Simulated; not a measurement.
# ZnCo3C: parallel and opposed starts, part 2 of 2

Does ZnCo3C prefer parallel or opposed moments?

Plane-wave spin-polarised DFT; first run at LDA; each input names its own settings.

So far. Step 3 (Run 2 (ferri ++−)): The run ends ferromagnetic, with moments up to 0.205 μB; some typed moments turned over. Step 4 (Order 3, typed as antiferro q=(1/2,1/2,1/2) +−+−+−): The run ends non-magnetic by the rule used here (no moment over 0.15 μB; the largest is 0.000), 0.208 meV an atom above the first run in free energy.

### 5. Order 4, typed as antiferro q=(0,1/2,1/2) +−+−+−

Level of this step: LDA; plane-wave spin-polarised DFT, collinear, default PAW files, self-consistent single point.

The density is converged from the given moments; the state reached depends on that start.

The cell is doubled to 10 atoms to hold this order.

This run holds the same structure in another cell (a 7.454 → 3.727 Å, b 5.271 → 7.454 Å, α 60.0 → 45.0°, β 45.0 → 90.0°, γ 45.0 → 90.0°).

File input.yaml:

```yaml
crystal:
  lattice:
    - [3.72695436, 0.0, 0.0]
    - [0.0, 7.45390872, 0.0]
    - [0.0, 3.72695436, 3.72695436]
  atoms:
    - { symbol: Zn, position: [0.0, 0.0, 0.0] }
    - { symbol: Zn, position: [0.0, 0.5, 0.0] }
    - { symbol: Co, position: [0.0, 0.0, 0.5], spin: 2.0 }
    - { symbol: Co, position: [0.0, 0.5, 0.5], spin: -2.0 }
    - { symbol: Co, position: [0.5, 0.25, 0.0], spin: 2.0 }
    - { symbol: Co, position: [0.5, 0.75, 0.0], spin: -2.0 }
    - { symbol: Co, position: [0.5, 0.75, 0.5], spin: 2.0 }
    - { symbol: Co, position: [0.5, 0.25, 0.5], spin: -2.0 }
    - { symbol: C, position: [0.5, 0.0, 0.5] }
    - { symbol: C, position: [0.5, 0.5, 0.5] }
magnetization:
  spin_polarized: true
kpoints:
  mp_grid: { grid: [10, 5, 10] }
hamiltonian:
  xc: lda
scf:
  occupations: { method: fermi_dirac, width: 0.1 }
  lower_state_search: "off"
checkpoint:
  write: ground.run
  compress: false
  write_wavefunctions: false
  write_every: 100000
```

Run with:

```
dft run input.yaml --threads 4 --pin off --max-ram 8192MiB --backend cpu --events-out ev --progress --plain --runs-dir out
```

Numbers of over 12 decimals in the logs are rounded to 6 here.

The program printed:

```text
[...]
Crystal: 10 atoms, lattice volume = 103.536 Å³
Basis set: ecut = 420 eV, 2045 PW (Γ)
Bands: 88, of which v1, the nominal top of the filled ones, is band 67 counted from 1 (66 counted from 0)
Symmetry: 4 space group operations
[...]
k-points: 108 of 500 (time reversal used)
[...]
Starting moments: Σ|m| = 12 μB on 6 of 10 sites
[...]
Free energy (F): -37355.976404 eV
[...]
Internal energy: -37355.621646 eV  (E = F + TS)
E sigma→0 (E₀):  -37355.799025 eV
Entropy (-TS):   -0.354758 eV (-35.476 meV/atom)
Fermi energy:    15.790996 eV
[...]
[key lines of the parts left out:]
SCF converged after 29 iterations
Magnetization: 0.0000 μB (67.0000 up, 67.0000 down)
```

The job ended after 47 s (4 threads of Intel Xeon Platinum 8488C (Sapphire Rapids), shared host; peak memory 1.3 GiB).

The run ends non-magnetic by the rule used here (no moment over 0.15 μB; the largest is 0.000), 0.208 meV an atom above the first run in free energy.

### 6. Run 5 (antiferro q=(0,0,1/2) +−+−+−)

The density is converged from the given moments; the state reached depends on that start.

This order needs a doubled cell of 10 atoms.

This run holds the same structure in another cell (b 7.454 → 3.727 Å, c 5.271 → 7.454 Å, α 45.0 → 90.0°).

input.yaml, the sections that differ from step 5:

```yaml
crystal:
  lattice:
    - [3.72695436, 0.0, 0.0]
    - [0.0, 3.72695436, 0.0]
    - [0.0, 0.0, 7.45390872]
  atoms:
    - { symbol: Zn, position: [0.0, 0.0, 0.0] }
    - { symbol: Zn, position: [0.0, 0.0, 0.5] }
    - { symbol: Co, position: [0.0, 0.5, 0.25], spin: 2.0 }
    - { symbol: Co, position: [0.0, 0.5, 0.75], spin: -2.0 }
    - { symbol: Co, position: [0.5, 0.5, 0.0], spin: 2.0 }
    - { symbol: Co, position: [0.5, 0.5, 0.5], spin: -2.0 }
    - { symbol: Co, position: [0.5, 0.0, 0.25], spin: 2.0 }
    - { symbol: Co, position: [0.5, 0.0, 0.75], spin: -2.0 }
    - { symbol: C, position: [0.5, 0.5, 0.25] }
    - { symbol: C, position: [0.5, 0.5, 0.75] }
kpoints:
  mp_grid: { grid: [10, 10, 5] }
# magnetization, hamiltonian, scf, checkpoint: as in step 5
```

The program printed:

```text
[...]
Crystal: 10 atoms, lattice volume = 103.536 Å³
Basis set: ecut = 420 eV, 2041 PW (Γ)
Bands: 88, of which v1, the nominal top of the filled ones, is band 67 counted from 1 (66 counted from 0)
Symmetry: 8 space group operations
[...]
k-points: 63 of 500 (time reversal used)
[...]
Starting moments: Σ|m| = 12 μB on 6 of 10 sites
[...]
Free energy (F): -37355.976405 eV
[...]
Internal energy: -37355.621646 eV  (E = F + TS)
E sigma→0 (E₀):  -37355.799025 eV
Entropy (-TS):   -0.354758 eV (-35.476 meV/atom)
Fermi energy:    15.790984 eV
[...]
[key lines of the parts left out:]
SCF converged after 29 iterations
Magnetization: 0.0000 μB (67.0000 up, 67.0000 down)
```

Run time: 27 s. Hardware: 4 threads; peak memory 0.96 GiB.

The run ends non-magnetic by the rule used here (no moment over 0.15 μB; the largest is 0.000), 0.208 meV an atom above the first run in free energy.

### 7. Order 6, typed as antiferro q=(0,0,1/2) +−+−−+

This order needs a doubled cell of 10 atoms.

input.yaml: that of step 6 with these lines changed.

```diff
@@ -12,4 +12,4 @@
     - { symbol: Co, position: [0.5, 0.5, 0.5], spin: -2.0 }
-    - { symbol: Co, position: [0.5, 0.0, 0.25], spin: 2.0 }
-    - { symbol: Co, position: [0.5, 0.0, 0.75], spin: -2.0 }
+    - { symbol: Co, position: [0.5, 0.0, 0.25], spin: -2.0 }
+    - { symbol: Co, position: [0.5, 0.0, 0.75], spin: 2.0 }
     - { symbol: C, position: [0.5, 0.5, 0.25] }
```

The program printed:

```text
[...]
Crystal: 10 atoms, lattice volume = 103.536 Å³
Basis set: ecut = 420 eV, 2041 PW (Γ)
Bands: 88, of which v1, the nominal top of the filled ones, is band 67 counted from 1 (66 counted from 0)
Symmetry: 8 space group operations
[...]
k-points: 63 of 500 (time reversal used)
[...]
Starting moments: Σ|m| = 12 μB on 6 of 10 sites
[...]
Free energy (F): -37355.976405 eV
[...]
Internal energy: -37355.621646 eV  (E = F + TS)
E sigma→0 (E₀):  -37355.799025 eV
Entropy (-TS):   -0.354758 eV (-35.476 meV/atom)
Fermi energy:    15.790996 eV
[...]
[key lines of the parts left out:]
SCF converged after 28 iterations
Magnetization: 0.0000 μB (67.0000 up, 67.0000 down)
```

It took 26 s on 4 threads; peak memory 0.96 GiB; 1.7 min of CPU time.

The run ends non-magnetic by the rule used here (no moment over 0.15 μB; the largest is 0.000), 0.208 meV an atom above the first run in free energy.

### 8. Energies of the orders

Lowest of the starts tried; no proof of the ground state; «order kept» is no where a typed moment turned over or fell under 0.15 μB. Ranking, by row:

```csv
typed order,final state,order kept,energy over the lowest (meV an atom),energy (meV a magnetic atom),largest moment (μB),net moment (μB a cell),atoms
ferri ++-,ferromagnetic,no,0,0,0.205,0.599,5
ferro +++,ferromagnetic,yes,0,0,0.205,0.6,5
"antiferro q=(1/2,1/2,1/2) +-+-+-",non-magnetic,no,0.208,0.347,0,0,10
"antiferro q=(0,0,1/2) +-+-+-",non-magnetic,no,0.208,0.347,0,0,10
"antiferro q=(0,0,1/2) +-+--+",non-magnetic,no,0.208,0.347,0,0,10
"antiferro q=(0,1/2,1/2) +-+-+-",non-magnetic,no,0.208,0.347,0,0,10
```

### 9. Results

- lowest state found: ferromagnetic (typed ferri ++−)
- largest site moment in that state: 0.205 μB
- net moment a cell in that state: 0.6 μB
- next state: non-magnetic, 0.347 meV a magnetic atom higher

In words: Of the runs that finished, the ferromagnetic state from the start «ferri ++−» lies lowest, with moments up to 0.205 μB, 0.35 meV a magnetic atom below the next, a non-magnetic state. That difference is the free energy gained by forming the moments at this smearing; at zero width it is larger. 5 of 6 starts lost or turned typed moments, so their energies belong to the state reached, not the one typed. These are free energies at a smearing of 0.1 eV; extrapolated to zero width the step to the next state is 2.09 meV a magnetic atom.

What this leaves open: Only free energies at a smearing of 0.1 eV are compared; with states at the Fermi level the differences shift at zero width. Only 2 distinct end states were reached, which is no proof of the ground state: further patterns and wavevectors are not in the ranking. The cell is a computed entry of a database, at its computed volume; whether it is the phase that this substance takes at low temperature was not checked, so the results belong to this structure alone. The program's own search for lower states was off in the run that this rests on.

[Logs and program files are shortened in this print: banners, set-up blocks, solver, clock and traceback lines can be left out without a mark of their own.]

[Logs are printed without paths, hosts, clocks, repeated set-up lines and the standing remarks that a program may print on its own settings, such as how far it seeks lower states.]

[Hosts, paths, dates, database ids (printed as entryN), source tags and the programs' standing remarks are cut or masked in the printed files.]

[Where a cell is said to come from a database of computed structures, the database is the Materials Project.]
